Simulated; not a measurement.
# TePd (P6_3/mmc): electron–phonon coupling and resistivity

Aim: how strongly do electrons couple to phonons in TePd (P6_3/mmc), and what resistivity does that give?

Main program and level: unnamed code; DFT PBEsol, scalar-relativistic, plane waves, PAW.

**Measured values to reproduce.**

“PdTe a 4.5K Type II BCS Superconductor” (2014, arxiv:1411.1181) reports for PdTe, by low-temperature heat capacity fit (polycrystalline, solid-state reaction at 750 C): Sommerfeld coefficient γ (normal-state electronic specific heat coefficient) 6.01 mJ/(mol K²).

## 1. Set-up

Symmetry: P6_3/mmc, No. 194, hexagonal system. The conventional cell has a = 4.152 Å, b = 4.152 Å, c = 5.672 Å, α = 90.00°, β = 90.00°, γ = 120.00°. Nearest to Te lie 6 Pd at 2.79 Å. Nearest to Pd lie 6 Te at 2.79 Å and 2 Pd at 2.84 Å. Farther neighbours and most contacts between anions are not listed.

## 2. Relaxing cell and atoms

The structure is brought to rest under this functional.

input.yaml

```yaml
crystal:
  lattice:
    - [4.1521, 0.0, 0.0]
    - [-2.07605, 3.5958240791, 0.0]
    - [0.0, 0.0, 5.6719]
  atoms:
    - { symbol: Te, position: [0.3333333333, 0.6666666667, 0.25] }
    - { symbol: Te, position: [0.6666666667, 0.3333333333, 0.75] }
    - { symbol: Pd, position: [0.0, 0.0, 0.0] }
    - { symbol: Pd, position: [0.0, 0.0, 0.5] }
kpoints:
  mp_grid: { grid: [9, 9, 6] }
hamiltonian:
  xc: pbesol
scf:
  occupations: { method: gaussian, width: 0.1 }
output:
  forces: true
  stress: true
  eigenvalues: true
relax:
  adjacent_minimum: "off"
  f_tol: 0.005
  max_steps: 80
  cell: { stress_tol: 0.05 }
```

Command:

```bash
$ dft run input.yaml --threads 16 --pin off --max-ram 122880MiB --backend cuda --events-out ev --progress --plain --runs-dir out
```

Numbers of over 12 decimals in the logs are rounded to 6 here.

The log of the run:

```text
Engine: dft, aarch64-unknown-linux-gnu
Pseudopotentials: kind: paw
Pseudopotential: Te, paw, valence charge 16, recommended cutoff 420 eV (normal), Te.paw
Pseudopotential: Pd, paw, valence charge 18, recommended cutoff 420 eV (normal), Pd.paw
Functional definition: PBEsol
  exchange = pbesol_x
  correlation = pbesol_c
[...]
Crystal: 4 atoms, lattice volume = 84.683 Å³
Basis set: ecut = 420 eV, 1645 PW (Γ), exchange–correlation on 60×60×80 points (8 copies of the dense FFT grid, shifted against one another)
Bands: 41, of which v1, the nominal top of the filled ones, is band 34 counted from 1 (33 counted from 0)
Symmetry: 24 space group operations
Space group: P63/mmc (ITA 194), of the structure as read, at distance tolerance 4.4e-5 Å
k-points: 48 of 486
Non-local potential: Te, projectors of the file, l = 0: 2, l = 1: 2, l = 2: 2, l = 3: 2
Non-local potential: Pd, projectors of the file, l = 0: 2, l = 1: 2, l = 2: 2, l = 3: 1
PAW form: soft (Blöchl's): semilocal exchange-correlation on the pseudo side does not see the compensation charge
PAW frozen core: Te, regenerated for the run's functional, and the local potential with it (the file was generated under x = pbe(κ = 0.804, μ = 0.219515), c = pbe(β = 0.066725))
PAW frozen core: Pd, regenerated for the run's functional, and the local potential with it (the file was generated under x = pbe(κ = 0.804, μ = 0.219515), c = pbe(β = 0.066725))
PAW one-centre angular grid: Te, 590 points (default); XC on 64 Gauss nodes
PAW one-centre angular grid: Pd, 590 points (default); XC on 64 Gauss nodes
Initial density: superposition of atomic densities (neutral atoms: chi_scale 0, normalization atom), corrected by the library's trained network
Initial wavefunctions: pseudopotential atomic-orbital guess
[...]
Functional: x = pbesol(κ = 0.804, μ = 0.123457), c = pbesol(β = 0.046)
SCF iter   1: F=—  HF=-27617.853914 eV  |F-HF|=—  |Δ(HF+E_count)|=         —  Δρ=8.58e-3  dr2=6.86e-2  ethr=1.77e-3  ⟨swp⟩=7.9  Hψ=8250  notcnv=0
preconditioner: auto → LDOS  [metal: Δε(μ)=0.007 eV  Ē_g=8.650 eV  σ=0.100 eV  W_gap=0.04  n_scr=22 (ndim 8)  ℏωp=22.8 eV  f_vac=0.021  D(μ)=2.62/eV (n_scr^D=22)  β→1.0]
SCF iter   2: F=—  HF=-27617.845527 eV  |F-HF|=—  |Δ(HF+E_count)|=   8.39e-3  Δρ=5.58e-3  dr2=1.91e-2  ethr=1.01e-4  ⟨swp⟩=2.0  Hψ=4169  notcnv=0  defer=47
[...]
SCF iter   6: F=-27617.839303 eV  HF=-27617.839303 eV  |F-HF|=7.17e-10  |Δ(HF+E_count)|=   7.69e-8  Δρ=2.83e-6  dr2=4.38e-9  ethr=1.47e-10  ⟨swp⟩=10.0  Hψ=11072  notcnv=0
SCF 1 converged in 6 iterations: F = -27617.839303 eV  dr2 = 4.38e-9
  greatest PAW one-centre occupation: 0.999 electrons in one spin orbital (limit 2), on the Pd atom at site 3 (counted from 0), in its partial waves of l = 0
relax step   1: F+E_penalty+E_count = -27617.83930308 eV  Δ(F+E_penalty+E_count) = +0.000e0 eV  max|allowed force component| = 7.228e-18 eV/Å  Δτ_max = 0.0000 Å  P = -0.879 GPa  Ω = 84.683 Å³  (6 SCF iters, dr2 threshold 1.00e-7 eV, accepted)
[...]
Crystal: 4 atoms, lattice volume = 82.971 Å³
Basis set: ecut = 420 eV, 1615 PW (Γ), exchange–correlation on 60×60×80 points (8 copies of the dense FFT grid, shifted against one another)
[...]
iter 1 solved again at ethr=7.52e-6 eV; its pass at ethr=3.10e-3 eV (dr2=5.11e-3 eV) is discarded
SCF iter   1: F=—  HF=-27617.839616 eV  |F-HF|=—  |Δ(HF+E_count)|=         —  Δρ=2.23e-3  dr2=5.15e-3  ethr=7.52e-6  ⟨swp⟩=1.2  Hψ=10758  notcnv=0
preconditioner: auto → LDOS  [metal: Δε(μ)=0.006 eV  Ē_g=8.824 eV  σ=0.100 eV  W_gap=0.03  n_scr=22 (ndim 8)  ℏωp=23.1 eV  f_vac=0.016  D(μ)=2.37/eV (n_scr^D=22)  β→1.0]
SCF iter   2: F=—  HF=-27617.839115 eV  |F-HF|=—  |Δ(HF+E_count)|=   5.01e-4  Δρ=9.98e-4  dr2=5.82e-4  ethr=7.52e-6  ⟨swp⟩=2.0  Hψ=2564  notcnv=0
[...]
SCF iter   5: F=-27617.839052 eV  HF=-27617.839052 eV  |F-HF|=7.86e-8  |Δ(HF+E_count)|=   1.43e-6  Δρ=1.06e-5  dr2=8.37e-8  ethr=5.88e-10  ⟨swp⟩=5.0  Hψ=11581  notcnv=0
SCF 2 converged in 5 iterations: F = -27617.839052 eV  dr2 = 8.37e-8
relax step   2: F+E_penalty+E_count = -27617.83905212 eV  Δ(F+E_penalty+E_count) = +2.510e-4 eV  max|allowed force component| = 2.602e-18 eV/Å  Δτ_max = 0.0000 Å  P = +1.483 GPa  Ω = 82.971 Å³  energy of the carried Pulay correction = +4.661e-4 eV  (5 SCF iters, dr2 threshold 4.00e-7 eV, rejected (line search))
[...]
Crystal: 4 atoms, lattice volume = 84.070 Å³
[...]
iter 1 solved again at ethr=3.23e-6 eV; its pass at ethr=3.10e-3 eV (dr2=2.20e-3 eV) is discarded
[...]
SCF iter   7: F=-27617.843415 eV  HF=-27617.843415 eV  |F-HF|=0.00e0  |Δ(HF+E_count)|=  4.37e-10  Δρ=1.27e-7  dr2=7.89e-12  ethr=1.00e-12  ⟨swp⟩=4.9  Hψ=10681  notcnv=0
SCF 3 converged in 7 iterations: F = -27617.843415 eV  dr2 = 7.89e-12
relax step   3: F+E_penalty+E_count = -27617.84341487 eV  Δ(F+E_penalty+E_count) = -4.112e-3 eV  max|allowed force component| = 6.361e-18 eV/Å  Δτ_max = 0.0000 Å  P = -0.080 GPa  Ω = 84.070 Å³  energy of the carried Pulay correction = +1.636e-4 eV  (7 SCF iters, accepted)
[...]
relax step   4: F+E_penalty+E_count = -27617.84364300 eV  Δ(F+E_penalty+E_count) = -2.281e-4 eV  max|allowed force component| = 1.091e-17 eV/Å  Δτ_max = 0.0000 Å  P = +0.021 GPa  Ω = 83.992 Å³  energy of the carried Pulay correction = +1.830e-4 eV  (4 SCF iters, dr2 threshold 2.11e-7 eV, accepted)
[...]
iter 1 solved again at ethr=1.89e-8 eV; its pass at ethr=3.10e-3 eV (dr2=1.28e-5 eV) is discarded
SCF iter   1: F=—  HF=-27617.843057 eV  |F-HF|=—  |Δ(HF+E_count)|=         —  Δρ=1.77e-5  dr2=4.76e-8  ethr=1.89e-8  ⟨swp⟩=4.0  Hψ=14183  notcnv=0
[...]
SCF iter   2: F=—  HF=-27617.843444 eV  |F-HF|=—  |Δ(HF+E_count)|=   3.88e-4  Δρ=4.17e-6  dr2=6.58e-9  ethr=7.00e-11  ⟨swp⟩=2.4  Hψ=3740  notcnv=0
SCF iter   3: F=—  HF=-27617.843444 eV  |F-HF|=—  |Δ(HF+E_count)|=   4.41e-9  Δρ=9.60e-7  dr2=5.70e-10  ethr=9.67e-12  ⟨swp⟩=2.0  Hψ=3568  notcnv=0
SCF iter   4: F=-27617.843444 eV  HF=-27617.843444 eV  |F-HF|=0.00e0  |Δ(HF+E_count)|=  5.86e-10  Δρ=1.83e-7  dr2=1.23e-11  ethr=1.00e-12  ⟨swp⟩=5.1  Hψ=11535  notcnv=0
SCF 5 converged in 4 iterations: F = -27617.843444 eV  dr2 = 1.23e-11
  greatest PAW one-centre occupation: 0.999 electrons in one spin orbital (limit 2), on the Pd atom at site 2 (counted from 0), in its partial waves of l = 0
relax step   5: F+E_penalty+E_count = -27617.84344435 eV  Δ(F+E_penalty+E_count) = +1.987e-4 eV  max|allowed force component| = 9.830e-18 eV/Å  Δτ_max = 0.0000 Å  P = +0.023 GPa  Ω = 83.992 Å³  stress off target by 2.49e-2 GPa  SCF on the basis re-selected at this cell (its energy is not comparable with the rows above)  (4 SCF iters)
basis re-selected at this cell: Δ(F+E_penalty+E_count) = +1.987e-4 eV, ΔP = +0.002 GPa vs the last step (what re-selecting the basis moved, of the pressure what is left beyond the Pulay correction that the steps carried, after the strain that the cell walked since its last selection, with what the two solves' SCF thresholds leave and, on support functions, any second-order correction that the steps lacked; it is no m [...]
SCF converged after 4 iterations
Free energy (F): -27617.843444 eV
Harris-Foulkes:  -27617.843444 eV  (|F-HF|=0.00e0)
Internal energy: -27617.831328 eV  (E = F + TS)
E sigma→0 (E₀):  -27617.837386 eV
Entropy (-TS):   -0.012116 eV (-3.029 meV/atom)
Fermi energy:    14.962117 eV
--- Per-component energies (eV) ---
  E_band       = -817.313335
  E_kinetic    = 1394.017419
  E_local      = -6504.378052  (includes V_loc(G=0)·N_el)
  E_nonlocal   = -175.439714
  E_hartree    = 3262.421023
  E_xc         = -583.987985
  E_vxc        = -633.252719  (∫ρ·V_xc dr)
  E_paw        = -16541.457749  (= ΣΔE_a)
  E_vpaw       = -1423.102592  (= ΣTr[D̂ρ^β])
  E_aug_tail   = 0.000054  (compensation charges beyond the density's cutoff)
  E_ewald      = -8470.361002
  E_core_change = 1.354679  (= ΣΔE_core)
  E_smearing   = -0.012116  (= −TS)
  E_closure    = -0.000000  (closes the sum)
  Σ components = -27617.843444   (vs F -27617.843444, Δ=0.00e0)
--- Forces (eV/Å), atoms counted from 1 ---
  atom   1  Te     0.00000000    -0.00000000    -0.00000000
  atom   2  Te     0.00000000     0.00000000     0.00000000
  atom   3  Pd    -0.00000000    -0.00000000     0.00000000
  atom   4  Pd     0.00000000    -0.00000000     0.00000000
  max |Σ_I F_I| component: 4.71e-28 eV/Å
--- Stress (GPa, compression-positive) ---
        0.021649       0.000000       0.000000
       -0.000000       0.021649      -0.000000
       -0.000000      -0.000000       0.024936
  P = ⅓ Tr σ = 0.0227 GPa (0.227 kbar)
--- Band table (eV; the first three rows and the last of 48) ---
  k-point 0: bands = [... 30 lower, 13.8509, 13.8509, 14.8012, 15.5089, 16.7672, 16.7672, 17.2075, 18.3001, ... 3 higher]
  k-point 1: bands = [... 30 lower, 14.3190, 14.3190, 14.3865, 14.8268, 16.6745, 16.6745, 17.6129, 18.8741, ... 3 higher]
  k-point 2: bands = [... 30 lower, 13.6030, 13.6774, 15.1123, 15.1123, 16.3765, 16.3765, 18.4875, 19.6409, ... 3 higher]
  k-point 47: bands = [... 30 lower, 12.6462, 12.6462, 13.0048, 13.0048, 17.1332, 17.1332, 20.3499, 20.3499, ... 3 higher]
--- Relaxed structure (4 steps of the walk, 3 accepted, 1 SCFs on fresh bases) ---
  F+E_penalty+E_count = -27617.84344435 eV   max|allowed force component| = 9.830e-18 eV/Å   (the final SCF, on the basis selected at the relaxed cell)
  cell:  # Å, volume = 83.9916 Å³
    - [4.157709, 0.0, 0]
    - [-2.078854, 3.600681, 0]
    - [0, 0, 5.610441]
  atoms:
    - { symbol: Te, position: [0.333333, 0.666667, 0.25] }
    - { symbol: Te, position: [0.666667, 0.333333, 0.750000] }
    - { symbol: Pd, position: [0, 0, 0] }
    - { symbol: Pd, position: [0, 0, 0.5] }
```

The job ended after 3.6 s (1 × NVIDIA GB200 with 16 threads of Arm Neoverse V2, shared host; peak memory 1.1 GiB; 8.3 s of CPU time).

Relaxation path:

```tsv
step	energy less that of the first step (eV)	largest force component (eV/Å)	pressure (GPa)	volume (Å³)
1	0.0000	0.0000	-0.88	84.68
2	0.0003	0.0000	1.48	82.97
3	-0.0041	0.0000	-0.08	84.07
4	-0.0043	0.0000	0.02	83.99
5*	-0.0041	0.0000	0.02	83.99
```

Relaxation steps marked * repeat the geometry before them on a plane-wave basis chosen anew for their cell, so energy and pressure can jump there. Relaxation step 2 was tried and not accepted.

The run keeps the 24 symmetry operations that it works with, so distortions that break them were not tested.

```tsv
conventional cell, symmetrised	before	after	change
a (Å)	4.152	4.158	+0.1 %
b (Å)	4.152	4.158	+0.1 %
c (Å)	5.672	5.610	-1.1 %
volume (Å³/atom)	21.17	21.00	-0.8 %
```

This step gave:

```yaml
pressure: 0.02274 GPa
volume_per_atom: 21.00 Å³/atom
metallic_on_mesh: yes
gap_on_the_k_mesh: 0 eV
```

The largest force is now zero by symmetry and the largest stress component 0.025 GPa.

## 3. Tight relaxation

No force is left; the cell is relaxed once more with another smearing and tight thresholds.

input.yaml

```yaml
crystal:
  lattice:
    - [4.1577087945, 0.0, 0.0]
    - [-2.0788543972, 3.6006814376, 0.0]
    - [0.0, 0.0, 5.6104405495]
  atoms:
    - { symbol: Te, position: [0.3333333333, 0.6666666667, 0.25] }
    - { symbol: Te, position: [0.6666666667, 0.3333333333, 0.75] }
    - { symbol: Pd, position: [0.0, 0.0, 0.0] }
    - { symbol: Pd, position: [0.0, 0.0, 0.5] }
kpoints:
  mp_grid: { grid: [9, 9, 6] }
hamiltonian:
  xc: pbesol
scf:
  occupations: { method: methfessel_paxton, width: 0.2 }
output:
  forces: true
  stress: true
  eigenvalues: true
relax:
  adjacent_minimum: "off"
  f_tol: 0.001
  max_steps: 60
  cell: { stress_tol: 0.01 }
```

The log of the run:

```text
[the first part of the log is left out]
  E_aug_tail   = 0.000053  (compensation charges beyond the density's cutoff)
  E_ewald      = -8470.093893
  E_core_change = 1.354679  (= ΣΔE_core)
  E_smearing   = -0.002818  (= −TS)
  E_closure    = 0.000000  (closes the sum)
  Σ components = -27617.839122   (vs F -27617.839122, Δ=0.00e0)
[...]
--- Stress (GPa, compression-positive) ---
        0.000428      -0.000000       0.000000
        0.000000       0.000428       0.000000
        0.000000       0.000000       0.000101
  P = ⅓ Tr σ = 0.0003 GPa (0.003 kbar)
--- Band table (eV; the first three rows and the last of 48) ---
[...]
--- Relaxed structure (3 steps of the walk, 3 accepted, 1 SCFs on fresh bases) ---
[...]
cell:  # Å, volume = 84.0033 Å³
    - [4.157351, -2.8865007469815462e-11, 0.0]
    - [-2.078676, 3.600372, 0.0]
    - [0.0, 0.0, 5.612190]
  atoms:
    - { symbol: Te, position: [0.333333, 0.666667, 0.250000] }
    - { symbol: Te, position: [0.666667, 0.333333, 0.75] }
    - { symbol: Pd, position: [0, 0, 0] }
    - { symbol: Pd, position: [0, 0, 0.500000] }
```

Elapsed: 3.1 s, on 1 × NVIDIA GB200 with 16 threads; peak memory 1.1 GiB; 6.9 s of CPU time.

Little changed from the start: no atom moved by 0.005 Å and no cell edge by 0.1 %.

This step gave:

* pressure: 3.19e-4 GPa

The largest force is now zero by symmetry and the largest stress component 4.3e-4 GPa, small enough for phonons.

(Part 1 of 3 ends here.)

[Logs are printed without paths, hosts, clocks, repeated set-up lines and the standing remarks that a program may print on its own settings, such as how far it seeks lower states.]

[Hosts, paths, dates, database ids (printed as entryN), source tags and the programs' standing remarks are cut or masked in the printed files.]
